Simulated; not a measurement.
# Zr_Si in Si3N4 (P6_3/m): charge-transition levels and formation energies, part 2 of 2

Aim: at which Fermi levels does Zr_Si in Si3N4 (P6_3/m) change its charge? The model is a cell of 126 host atoms with 1 Si taken out and 1 Zr put in.

Place-levels on PBEsol runs: charge-transition levels and formation energies with image-charge correction and potential alignment at the atomic sites; PAW set soft_1.

So far: The starting structure; What was run first; Placing the levels, PBEsol.

## (3) Placing the levels, PBEsol (continued)

Levels between the charges placed, in eV above the valence top:

```
        gap (eV)  (+1/0)  (0/−1)
PBEsol      4.19    0.00    3.62
```

Corrections by state:

```
charge  moment (μB)  image terms and alignment (eV)  band filling (eV)                               ε used  over the lowest of its charge, as the program ranks them, band filling apart (eV)
    +1          1.0                           0.288             -0.297  principal values (8.25, 8.29, 8.29)                                                                              0.000
     0          0.0                           0.000                  -                                    -                                                                              0.000
    −1          1.0                           0.024                  -  principal values (8.25, 8.29, 8.29)                                                                              0.000
```

The charged structures listed were also run neutral, and place-levels reads from each pair, by the potential or the spins, how wide the charge is by which they differ; that can be the carrier of either run.

```
charge  rms radius (Å)  spread where it is widest against the cell (Å)  wide from (Å)  reading
    +1             8.2                                            5.28           1.98     wide
    −1             2.2                                            1.40           1.98   narrow
```

The neutral runs of these pairs need not share the spin of the lowest neutral state, and very wide values only mean spread over the cell.

From the program's caveats on the states, each cut to its opening words:

- charge +1 (1 μB): it parts from the run at its places by a charge that spreads by about 5.3 Å along one vector (2 Å or more is wide), by its potential at epsilon [4.29, 4.29, [...]
- charge +1 (1 μB): a band-filling correction moves a carrier to the host's band edge, which changes its energy by -0.297 eV
- charge +1 (1 μB): its moments are held at its close (magnetization.spin_locking), by a field of 0.012 eV a Bohr magneton, and its energy and levels are of the state that this [...]
- charge −1 (1 μB): flagged: stability check not made

Chemical potentials of the elements' reference phases, run alike. Formation energy by charge state (elemental references; gap 4.19 eV):

```
charge  at valence top (eV)  at conduction bottom (eV)  correction included (eV)
    +1                 1.06                       5.25                     -0.01
     0                 1.06                       1.06                      0.00
    −1                 4.69                       0.50                      0.02
```

Fermi level (eV), lowest formation energy (eV) and a bar from the least value:
```
     0.00       1.06 ##############################
     0.38       1.06 ##############################
     0.76       1.06 ##############################
     1.14       1.06 ##############################
     1.52       1.06 ##############################
     1.90       1.06 ##############################
     2.28       1.06 ##############################
     2.67       1.06 ##############################
     3.05       1.06 ##############################
     3.43       1.06 ##############################
     3.81       0.88 ####################
     4.19       0.50
```

## (4) The same at the relaxations' own k-points

The relaxations' own energies give the levels at their sampling, for comparison.

File levels.relax_mesh.yaml:

```yaml
host:
  run: host.relax.run
  levels_from: { run: edges.relax.run }
states: [qm1_M1.relax.run, q0.relax.run, qp1_M1.relax.run]
chemical_potentials:
  Si:
    energy: -621.49341
    dataset: <sha256 of the dataset>
  Zr:
    energy: -4128.657741
    dataset: "<sha256 of the dataset>"
```

Started as:

```sh
> dft place-levels levels.relax_mesh.yaml -- --threads 4 --pin off --max-ram 15073MiB
```

Log:

```text
[...]
(0/-1) 3.623 eV above the valence edge, 0.563 eV under the conduction edge
formation energy of charge +1: +1.060 eV with the Fermi level at the valence edge
formation energy of charge 0: +1.060 eV with the Fermi level at the valence edge
formation energy of charge -1: +4.683 eV with the Fermi level at the valence edge
  edges by pbesol of host.levels_from (edges.relax.run), its mesh sampled to repeats of 26.19 Å (the valence edge +0.231 eV and the conduction edge -0.359 eV from those of the host's own run), gap 4.186 eV; the host is sampled to repeats of 15.83 Å
[... the lines on each state left out ...]
```

It took 0.43 s on 4 threads of Intel Xeon Platinum 8259CL at 2.50GHz (Skylake/Cascade Lake), shared host.

Levels between neighbouring charges, in eV above the valence top:

```
                        gap (eV)  (+1/0)  (0/−1)
one point at (¼, ¼, ¼)      4.19    0.00    3.62
  a 2×2×2 shifted mesh      4.19    0.00    3.62
```

Going from one point at (¼, ¼, ¼) to a 2×2×2 shifted mesh moves the levels that carry no band-filling term by up to 0.00 eV and formation energies against the elements by up to 0.00 eV; band-filling terms, which differ between samplings, are in these energies.

## (5) What came out

```
gap of the host                                                             : 4.19 eV (PBEsol)
level (plus 1/0)                                                            : 0.00 eV above the valence top (-0.30 eV above the valence top without the band-filling term)
level (0/minus 1)                                                           : 3.62 eV above the valence top
lowest of the charges placed, just above the valence top (0.02 eV)          : 0
lowest of the charges placed, just below the conduction bottom (0.02 eV)    : −1
lowest formation energy at mid-gap of the charges run, elemental references : 1.06 eV
```

In words: Of the charges placed (−1, 0 and +1), the lowest changes at 3.62 eV (0/−1) above the valence top, in a gap of 4.19 eV. Charges below −1 were not placed, so these runs say nothing of levels that involve them. States placed: +1 at 1 μB; 0 at 0 μB; −1 at 1 μB. Other spin states or structures, where not listed, weren't placed. The program finds carriers beyond a band edge of the host and adds a band-filling term at charge +1 (-0.30 eV); steps to such a charge show no bound level, and a defect level inside a band would be read the same way. Zr is taken at its element; compounds, which aren't counted here, bound the chemical potentials and would shift these formation energies. Going from one point at (¼, ¼, ¼) to a 2×2×2 shifted mesh moves the levels that carry no band-filling term by up to 0.00 eV and formation energies against the elements by up to 0.00 eV; band-filling terms, which differ between samplings, are in these energies. Limits: the images are only 8.7 Å apart; PBEsol makes the gap too small and tends to spread out bound carriers; where a gas molecule sets a chemical potential or the host's formation energy, its binding is uncorrected.

[Logs are printed without paths, hosts, clocks, repeated set-up lines and the standing remarks that a program may print on its own settings, such as how far it seeks lower states.]

[Hosts, paths, dates, database ids (printed as entryN), source tags and the programs' standing remarks are cut or masked in the printed files.]

[Where a table of states has a column of steps, it counts the stored structures, which are thinned; the runs took as many ionic steps or more.]

[A defect's name tells the site on which it was built; relaxed atoms can leave that site.]

[For some hosts the program warned that the k-mesh of the response run may be too coarse for force constants and the static dielectric constant; such warnings are not shown here.]
